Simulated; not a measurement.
# Charge state +1 of H_C in SiC (P6_3mc)

Aim: the structure, spin and electronic states of H_C in SiC (P6_3mc) with charge +1. The model is a cell of 108 host atoms with 1 C taken out and 1 H put in.

Program: an electronic-structure code. Level of theory: plane-wave PAW DFT, r2SCAN and HSE06; relaxation and single points of a defect supercell at fixed charge in a uniform background. Results are calculated unless marked as measured.

Most raw output is cut from this account.

In doubt: a hybrid run on one k-point (steps 3, 4), which bears on gaps, levels and energies.

## 1. The structure

The cell holds 108 atoms: 54 Si, 53 C and 1 H. Its edges and angles: a = 9.236 Å, b = 9.236 Å, c = 15.108 Å, α = 90.0°, β = 90.0°, γ = 120.0°. It derives from SiC (space group P6_3mc). Nearest the centre at fractional (0.556, 0.444, 0.542): H59 at 0.00 Å, Si89 at 1.89 Å, Si53 at 1.89 Å, Si101 at 1.89 Å, Si51 at 1.89 Å, C23 at 3.08 Å, C47 at 3.08 Å, C11 at 3.08 Å. The cell carries charge +1.

The host's dielectric constants go in as inputs: (7.09, 7.09, 7.35) for the electrons alone, (10.43, 10.43, 10.95) with the ions, computed on the host (DFPT, PBEsol, on the r2SCAN cell), and a cell off the functional's own equilibrium shifts the ionic part.

The cell's shortest repeat is 9.2 Å.

## 2. Relaxing the atoms, r2SCAN

Random displacements of about 0.05 Å break the site symmetry at the start, so that the relaxation can reach a distorted minimum if there is one. Forces are taken at one point at (¼, ¼, ¼). The cell holds 1 electron fewer than the neutral one, with a uniform background that keeps it neutral on the whole.

qp1.relax/input.yaml reads:

```yaml
crystal:
  lattice:
    - [3.07866498, 0.0, 0.0]
    - [-1.53933249, 2.66620208, 0.0]
    - [0.0, 0.0, 15.1078644]
  atoms:
    - { symbol: Si, position: [0.333333, 0.666667, 0.832985] }
    - { symbol: Si, position: [0.666667, 0.333333, 0.332985] }
    - { symbol: Si, position: [0.666667, 0.333333, 0.666501] }
    - { symbol: Si, position: [0.333333, 0.666667, 0.166501] }
    - { symbol: Si, position: [0.0, 0.0, 0.499722] }
    - { symbol: Si, position: [0.0, 0.0, 0.999722] }
    - { symbol: C, position: [0.0, 0.0, 0.874367] }
    - { symbol: C, position: [0.0, 0.0, 0.374367] }
    - { symbol: C, position: [0.333333, 0.666667, 0.707997] }
    - { symbol: C, position: [0.666667, 0.333333, 0.207997] }
    - { symbol: C, position: [0.666667, 0.333333, 0.541528] }
    - { symbol: C, position: [0.333333, 0.666667, 0.041528] }
  supercell: [3, 3, 1]
  defects: [{ substitution: { at: 58, symbol: H } }]
total_charge: 1
basis:
  ecutwfc: 500
  xc_grid: 2
hamiltonian:
  xc: r2scan
  pseudopotentials: { kind: paw, paw: { folder: soft_1 } }
kpoints:
  mp_grid: { grid: [1, 1, 1], shift: [0.25, 0.25, 0.25] }
scf:
  occupations: { method: fixed }
  max_iter: 60
output:
  forces: true
  charged_corrections:
    epsilon: [7.09, 7.09, 7.35]
    static_epsilon: [10.43, 10.43, 10.95]
    defect_position: [0.555556, 0.444444, 0.541529]
relax:
  f_tol: 0.02
  max_steps: 60
  random_displacement: { amplitude: 0.05, seed: 4019 }
checkpoint:
  write: "../qp1.relax.run"
  compress: false
  write_wavefunctions: true
  write_every: 100000
```

On the command line:

```console
> dft run input.yaml --threads 8 --pin off --max-ram 18841MiB --backend cpu --events-out ev --progress --plain --runs-dir out
```

The job ended after 2.5 min (8 threads of Arm Neoverse V2, shared host; peak memory 3 GiB; 19 min of CPU time).

Relaxation path:

| step | energy less that of the first step (eV) | largest force component (eV/Å) |
| --- | --- | --- |
| 1 | 0.0000 | 2.1767 |
| 2 | -2.8128 | 1.2673 |
| 3 | -3.7875 | 0.3462 |
| 4 | -3.8929 | 0.3729 |
| 5 | -3.9621 | 0.5060 |
| 6 | -4.1545 | 0.7157 |
| 7 | -4.4169 | 1.0062 |
| 8 | -4.7435 | 0.4794 |
| 9 | -4.8573 | 0.2745 |
| 10 | -4.8791 | 0.1807 |
| 11 | -4.8855 | 0.0597 |
| 12 | -4.8547 | 0.3652 |
| 13 | -4.8875 | 0.0271 |
| 14 | -4.8876 | 0.0143 |

Relaxation step 12 was tried and not accepted.

The atoms that moved most (Å, from the sites as typed, ahead of the random displacement, the mean shift of all atoms taken out):

| atom | dx | dy | dz | length |
| --- | --- | --- | --- | --- |
| H59 | -0.705 | -0.485 | 0.492 | 0.987 |
| Si53 | -0.178 | -0.107 | 0.034 | 0.210 |
| Si89 | 0.045 | 0.141 | -0.056 | 0.158 |
| Si51 | -0.056 | -0.042 | 0.134 | 0.151 |
| Si101 | 0.129 | -0.025 | -0.054 | 0.143 |
| C47 | -0.033 | 0.089 | -0.008 | 0.095 |
| C71 | 0.050 | -0.048 | -0.009 | 0.069 |
| C56 | 0.027 | 0.022 | 0.059 | 0.069 |

The largest force component ends at 0.0143 eV/Å, within the tolerance of 0.02 eV/Å. The energy fell by 4.89 eV, counted from the randomly displaced start.

Neighbours of H59 at the end:

| atom | distance (Å) |
| --- | --- |
| Si53 | 1.573 |
| Si51 | 1.720 |
| C11 | 2.446 |
| C23 | 2.517 |
| C45 | 2.525 |
| Si89 | 2.589 |
| C57 | 2.592 |
| Si101 | 2.662 |

## 3. Relaxation, HSE06

A change of functional changes the forces, most of all where a carrier localises, so the structure is relaxed again under HSE06.

qp1.hrelax/input.yaml reads:

```yaml
crystal:
  checkpoint: "../qp1.relax.run"
  host: checkpoint
total_charge: 1
basis:
  ecutwfc: 420
  xc_grid: 2
hamiltonian:
  xc: hse06
  pseudopotentials: { kind: paw, paw: { folder: soft_1 } }
kpoints:
  mp_grid: { grid: [1, 1, 1], shift: [0.25, 0.25, 0.25] }
scf:
  occupations: { method: fixed }
  max_iter: 60
output:
  forces: true
  charged_corrections:
    epsilon: [7.09, 7.09, 7.35]
    static_epsilon: [10.43, 10.43, 10.95]
    defect_position: [0.555556, 0.444444, 0.541529]
relax:
  f_tol: 0.03
  max_steps: 40
  escape_saddle: false
checkpoint:
  write: "../qp1.hrelax.run"
  compress: false
  write_wavefunctions: true
  write_every: 100000
```

Wall time 7.5 min (8 threads); peak memory 3.4 GiB; 58 min of CPU time.

The steps of the relaxation:

| step | energy less that of the first step (eV) | largest force component (eV/Å) |
| --- | --- | --- |
| 1 | 0.0000 | 0.1338 |
| 2 | -0.0012 | 0.0585 |
| 3 | -0.0017 | 0.0147 |

The atoms that moved most (Å):

| atom | dx | dy | dz | length |
| --- | --- | --- | --- | --- |
| Si51 | -0.003 | -0.001 | 0.015 | 0.016 |
| H59 | 0.007 | 0.000 | 0.000 | 0.007 |
| Si89 | -0.003 | 0.005 | -0.002 | 0.007 |
| Si101 | 0.004 | -0.005 | -0.002 | 0.007 |
| C71 | 0.004 | -0.004 | -0.001 | 0.006 |
| C47 | -0.001 | 0.005 | -0.001 | 0.005 |

The largest force component ends at 0.0147 eV/Å, within the tolerance of 0.03 eV/Å. The energy fell by 0.00 eV.

Neighbours of H59 at the end:

| atom | distance (Å) |
| --- | --- |
| Si53 | 1.576 |
| Si51 | 1.730 |
| C11 | 2.450 |
| C23 | 2.523 |
| C45 | 2.527 |
| Si89 | 2.580 |
| C57 | 2.597 |
| Si101 | 2.657 |

## 4. Single point

This run also reports how far each state near the gap is spread.

qp1.hybq/input.yaml reads:

```yaml
crystal:
  checkpoint: "../qp1.hrelax.run"
  host: checkpoint
total_charge: 1
basis:
  ecutwfc: 420
  xc_grid: 2
hamiltonian:
  xc: hse06
  pseudopotentials: { kind: paw, paw: { folder: soft_1 } }
kpoints:
  mp_grid: { grid: [1, 1, 1], shift: [0.25, 0.25, 0.25] }
scf:
  occupations: { method: fermi_dirac, width: 0.01 }
  max_iter: 60
output:
  forces: true
  charged_corrections:
    epsilon: [7.09, 7.09, 7.35]
    static_epsilon: [10.43, 10.43, 10.95]
    defect_position: [0.555556, 0.444444, 0.541529]
  eigenvalues: true
  eigenstates: { localisation: true }
  populations: true
checkpoint:
  read: "../qp1.hrelax.run"
  write: "../qp1.hybq.run"
  compress: false
  write_wavefunctions: false
  write_every: 100000
```

Run time: 2.4 min. Hardware: 8 threads; peak memory 3.8 GiB.

From eigenstates.tsv, first k-point; energies on the run's zero. The participation number counts the atoms that a state is spread over, of 108; bands count from 0.

| spin | band | energy (eV) | occupation | participation | largest share on | share |
| --- | --- | --- | --- | --- | --- | --- |
| both | 208 | 8.102 | 2.00 | 72.5 | C58 | 0.03 |
| both | 209 | 8.238 | 2.00 | 75.3 | C106 | 0.03 |
| both | 210 | 8.308 | 2.00 | 64.6 | C24 | 0.04 |
| both | 211 | 8.359 | 2.00 | 63.9 | C72 | 0.04 |
| both | 212 | 8.485 | 2.00 | 75.6 | C34 | 0.02 |
| both | 213 | 9.081 | 2.00 | 13.4 | Si101 | 0.18 |
| both | 214 | 11.454 | 0.00 | 13.8 | Si51 | 0.17 |
| both | 215 | 11.862 | 0.00 | 16.9 | Si89 | 0.15 |
| both | 216 | 12.285 | 0.00 | 84.2 | Si51 | 0.03 |
| both | 217 | 12.396 | 0.00 | 88.1 | Si89 | 0.03 |
| both | 218 | 12.590 | 0.00 | 88.6 | Si16 | 0.02 |

Under HSE06 at one point at (¼, ¼, ¼), the highest filled state is spread over 13 of 108 atoms, and the lowest empty one, 2.37 eV above it, is spread over 14 of 108 atoms.

Valence electrons by atom (Löwdin), nearest atoms first, with the excess over far atoms of the same element, which can also hold differences between inequivalent host sites (the log counts sites from 0):

| atom | distance from the centre (Å) | electrons | excess |
| --- | --- | --- | --- |
| H59 | 0.98 | 1.153 | - |
| Si101 | 1.88 | 3.302 | 0.341 |
| Si89 | 1.88 | 3.253 | 0.292 |
| Si51 | 2.04 | 2.972 | 0.011 |
| Si53 | 2.07 | 2.996 | 0.035 |
| C47 | 2.98 | 4.903 | -0.045 |
| C71 | 3.00 | 4.899 | -0.049 |
| C56 | 3.02 | 4.932 | -0.016 |

## 5. Summary of results

| Item | Value |
| --- | --- |
| charge | +1 |
| total moment | none, the run has no spin polarisation |
| energy gained in the first finished relaxation of this state as set up | 4.89 eV, from the randomly displaced start |
| largest displacement from the ideal sites (HSE06) | 0.99 Å, counted against the far atoms |
| neighbours of H59 (HSE06) | Si 1.58, Si 1.73, C 2.45, C 2.52, C 2.53, Si 2.58, C 2.60 Å |
| move of H59 off its site | 0.99 Å |
| highest filled state at the first k-point | spread over 13 of 108 atoms |
| lowest empty state at the first k-point | 2.37 eV above it, spread over 14 of 108 atoms |

**Reading.** At charge +1 the cell relaxes by 4.89 eV from its start (a figure that depends in part on that start) in its first finished relaxation; after the last one (HSE06) atoms stand up to 0.99 Å from the ideal sites; at the first k-point the highest filled state is spread over 13 of 108 atoms and the lowest empty one lies 2.37 eV above it. The energy fell by 4.888 eV from the randomly displaced start; against the sites as typed, H59 ends farthest off, by 0.99 Å, once the mean shift is taken out. H59 ends 0.98 Å from where it was put, so the defect's name tells the start alone. Under HSE06, first to last step the energy falls by 0.002 eV; the largest move, 0.016 Å, is that of Si51. Keep in mind: one k-point off the zone centre stands for the whole zone.

[Logs are printed without paths, hosts, clocks, repeated set-up lines and the standing remarks that a program may print on its own settings, such as how far it seeks lower states.]

[Hosts, paths, dates, database ids (printed as entryN), source tags and the programs' standing remarks are cut or masked in the printed files.]

[A defect's name tells the site on which it was built; relaxed atoms can leave that site.]

[For some hosts the program warned that the k-mesh of the response run may be too coarse for force constants and the static dielectric constant; such warnings are not shown here.]
